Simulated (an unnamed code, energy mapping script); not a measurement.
# Spin model of EuO in the rock-salt structure from collinear orders, part 2 of 2

Aim: the exchange couplings of EuO in the rock-salt structure from the energies of a few collinear orders, and the ordering temperature that they give.

PBEsol with U = 1.98 eV on Eu f, ortho-atomic projectors; plane waves, U on orthogonalised atomic orbitals unless named otherwise, collinear spin, no spin–orbit coupling.

So far. Step 9 (Run 6 (uncompensated ++−; cell C, 6 atoms)): The run ends ferrimagnetic, 32.67 meV a magnetic atom above the parallel order of its cell (energies taken at zero occupation width, not the printed F). Step 10 (Run 7 (parallel; cell D, 6 atoms)): The run ends ferromagnetic. For each magnetic atom its energy differs from the parallel run of the first cell by 0.03 meV, an error that one common reference would have brought in.

### 11. Order 8: uncompensated ++−, cell D of 6 atoms

This order reverses 4 of the 12 neighbours at 3.60 Å, 4 of the 6 neighbours at 5.08 Å and 12 of the 24 neighbours at 6.23 Å, counted for an average magnetic atom.

The input, input.yaml:

```yaml
crystal:
  lattice:
    - [0.0, 2.54273306, 2.54273306]
    - [-2.54273306, 0.0, -2.54273306]
    - [-5.08546612, -5.08546612, 5.08546612]
  atoms:
    - { symbol: Eu, position: [0.0, 0.0, 0.0], spin: 7.0 }
    - { symbol: Eu, position: [0.333333333, 0.666666667, 0.666666667], spin: 7.0 }
    - { symbol: Eu, position: [0.666666667, 0.333333333, 0.333333333], spin: -7.0 }
    - { symbol: O, position: [0.666666667, 0.333333333, 0.833333333] }
    - { symbol: O, position: [0.0, 0.0, 0.5] }
    - { symbol: O, position: [0.333333333, 0.666666667, 0.166666667] }
magnetization:
  spin_polarized: true
kpoints:
  mp_grid: { grid: [13, 13, 5] }
hamiltonian:
  xc: pbesol
  hubbard:
    sites:
      - { species: Eu, l: f, u_eff: 1.98 }
      - { site: 0, l: f, u_eff: 1.98, starting_ns: [{ spin: up, occupation_matrix: eu1_major }, { spin: down, occupation_matrix: eu1_minor }] }
      - { site: 1, l: f, u_eff: 1.98, starting_ns: [{ spin: up, occupation_matrix: eu1_major }, { spin: down, occupation_matrix: eu1_minor }] }
      - { site: 2, l: f, u_eff: 1.98, starting_ns: [{ spin: up, occupation_matrix: eu1_minor }, { spin: down, occupation_matrix: eu1_major }] }
    projectors: ortho-atomic
    occupation_matrices:
      eu1_major:
        matrix:
          - [0.962, 0.0, 0.0, 0.0, 0.0, 0.0, 0.0]
          - [0.0, 0.976, 0.0, 0.0, 0.0, 0.011, 0.0]
          - [0.0, 0.0, 0.976, 0.0, 0.0, 0.0, -0.011]
          - [0.0, 0.0, 0.0, 0.984, 0.0, 0.0, 0.0]
          - [0.0, 0.0, 0.0, 0.0, 0.968, 0.0, 0.0]
          - [0.0, 0.011, 0.0, 0.0, 0.0, 0.97, 0.0]
          - [0.0, 0.0, -0.011, 0.0, 0.0, 0.0, 0.97]
      eu1_minor:
        matrix:
          - [0.007, 0.0, 0.0, 0.0, 0.0, 0.0, 0.0]
          - [0.0, 0.004, 0.0, 0.0, 0.0, -0.002, 0.0]
          - [0.0, 0.0, 0.004, 0.0, 0.0, 0.0, 0.002]
          - [0.0, 0.0, 0.0, 0.003, 0.0, 0.0, 0.0]
          - [0.0, 0.0, 0.0, 0.0, 0.001, 0.0, 0.0]
          - [0.0, -0.002, 0.0, 0.0, 0.0, 0.005, 0.0]
          - [0.0, 0.0, 0.002, 0.0, 0.0, 0.0, 0.005]
scf:
  occupations: { method: fermi_dirac, width: 0.05 }
output:
  eigenvalues: true
```

Started as:

```console
dft run input.yaml --threads 4 --pin off --max-ram 8192MiB --backend cpu --events-out ev --progress --plain --runs-dir out
```

Run time: 58 s. Hardware: 4 threads of Arm Neoverse V2, shared host; peak memory 2.1 GiB.

The run ends ferrimagnetic, 33.68 meV a magnetic atom above the parallel order of its cell (energies taken at zero occupation width, not the printed F).

### 12. From energies to couplings

Each energy difference is a sum of couplings weighted by the pairs that the order reverses. A few near shells are fitted to the differences by least squares. Energies are those extrapolated to zero occupation width, not the free energies F.

The orders that converged (zero: parallel moments in the same cell):

| order | atoms | energy (meV a magnetic atom) | moments (μB) | moments kept as typed | opposed neighbours at 3.60, 5.08, 6.23 Å |
| --- | --- | --- | --- | --- | --- |
| parallel in cell A | 4 | 0.00 | 6.65 | yes | 0, 0, 0 |
| compensated +− in cell A | 4 | 44.80 | 6.60 | yes | 8, 0, 16 |
| parallel in cell B | 4 | 0.00 | 6.65 | yes | 0, 0, 0 |
| compensated +− in cell B | 4 | 50.18 | 6.61 | yes | 6, 6, 12 |
| parallel in cell C | 6 | 0.00 | 6.65 | yes | 0, 0, 0 |
| uncompensated ++− in cell C | 6 | 32.67 | 6.60 to 6.62 | yes | 5.33, 1.33, 16 |
| parallel in cell D | 6 | 0.00 | 6.65 | yes | 0, 0, 0 |
| uncompensated ++− in cell D | 6 | 33.68 | 6.61 to 6.62 | yes | 4, 4, 12 |

The Heisenberg fit (each pair counts twice, positive J is ferromagnetic):

| pair | distance (Å) | neighbours | J (meV) |
| --- | --- | --- | --- |
| Eu–Eu | 3.60 | 12 | 2.88 |
| Eu–Eu | 5.08 | 6 | 1.41 |
| Eu–Eu | 6.23 | 24 | -0.0471 |

These orders cannot tell some unfitted shells from fitted ones: the value at 3.60 Å holds J(3.60) − 2 J(7.19) and the value at 6.23 Å holds J(6.23) + J(7.19); other unfitted shells add to the values wholly or in part.

Adding the shell at 8.04 Å gives 2.8, 1.4, -0.045 and 0.037 meV and a mean-field temperature of 324 K, an exact solve that tests nothing.

In mean field these couplings order at 324 K, at q = 0 (the pattern repeats with the chemical cell).

### 13. Finite temperature

Mean field ignores fluctuations and overstates the ordering temperature, so the model is also sampled. The heat capacity peaks where order sets in.

Classical unit spins with these couplings on 8×8×8 copies of a cell that holds the lowest order (512 spins), heat-bath sweeps, cooled from random directions, 1009 sweeps to settle and 3027 measured at each temperature, averaged over 4 runs.

| T (K) | order along the lowest pattern | net moment | heat capacity (k_B a spin) |
| --- | --- | --- | --- |
| 38.9 | 0.95 | 0.95 | 1.05 |
| 66.6 | 0.91 | 0.91 | 1.09 |
| 108 | 0.85 | 0.85 | 1.17 |
| 136 | 0.81 | 0.81 | 1.27 |
| 163 | 0.75 | 0.75 | 1.30 |
| 205 | 0.65 | 0.65 | 1.75 |
| 232 | 0.55 | 0.55 | 2.02 |
| 260 | 0.40 | 0.40 | 2.23 |
| 288 | 0.22 | 0.22 | 1.09 |
| 329 | 0.12 | 0.12 | 0.37 |
| 357 | 0.10 | 0.10 | 0.25 |

The smoothed heat capacity peaks at 253 K.

### 14. What came out

| Property | Result |
| --- | --- |
| lowest order tried | parallel |
| largest fitted value (a combination of shells), Eu–Eu at 3.60 Å | 2.88 meV |
| ordering temperature, mean field | 324 K |
| heat-capacity peak, Monte Carlo | 253 K |

**Reading.** Of the orders tried, EuO in the rock-salt structure prefers parallel moments under PBEsol+U (1.98 eV), and the heat capacity of the fitted model peaks near 253 K (Monte Carlo, classical spins). The largest fitted value is 2.9 meV, at 3.60 Å. It is a combination of shells that these orders cannot split, so neither its size nor its sign can be laid on that pair alone. The orders also reverse pairs at 7.19 Å, which are not fitted, so the fitted values hold their part too. With 4 differences for 3 couplings the fit misses by 0.45 meV at most, a small part of the spread. In the fitted orders moments change by up to 0.75 % against the parallel run of the same cell, so their size stays put. Every order is gapless on its mesh at this level. In a metal exchange reaches farther, and a short model of fixed moments is less apt; where the compound is in fact an insulator, these couplings come from a wrongly metallic state. Monte Carlo puts the peak at 0.78 of the mean-field temperature, since mean field leaves out fluctuations. In tests on simple cubic and body-centred models such peaks lay 5 to 6 % under the bulk value. The parallel order holds 7 μB a magnetic atom, spin 3.5; the common factor (S+1)/S would raise the classical 253 K to 326 K, a correction that often overshoots. The classical value and the one scaled by (S+1)/S differ by a factor of 1.3, so closeness of either to the measured temperature is partly a matter of convention. The cell was built from a prototype and relaxed; a distortion that needs a larger cell, or another structure that the compound may prefer, is not captured.

Comparison with the measured values:

```
                             quantity  measured        PBEsol+U  PBEsol+U (1.98 eV), Monte Carlo  PBEsol+U (1.98 eV), Monte Carlo × (S+1)/S
               lattice constant a (Å)     5.144  5.085 (-1.1 %)                                -                                          -
ordering temperature (spin model) (K)        69               -                   253 (+267.1 %)                             326 (+372.0 %)
```

Measured values from arxiv:0903.1632 (2009) and arxiv:1611.07465 (2016).

Verdict: The lattice constant a is off by -1.1 %. The ordering temperature is off by +267.1 % at PBEsol+U (1.98 eV), Monte Carlo: a clear miss. The grades are ours: good and fair within 0.7 and 1.5 % for the lattice constant a. For lattice constants the calculation has a static lattice, without zero-point motion or thermal expansion (measured at up to 300 K).

[Logs and program files are shortened in this print: banners, set-up blocks, solver, clock and traceback lines can be left out without a mark of their own.]

[Logs are printed without paths, hosts, clocks, repeated set-up lines and the standing remarks that a program may print on its own settings, such as how far it seeks lower states.]

[Hosts, paths, dates, database ids (printed as entryN), source tags and the programs' standing remarks are cut or masked in the printed files.]

[Where a cell is said to come from a database of computed structures, the database is the Materials Project.]
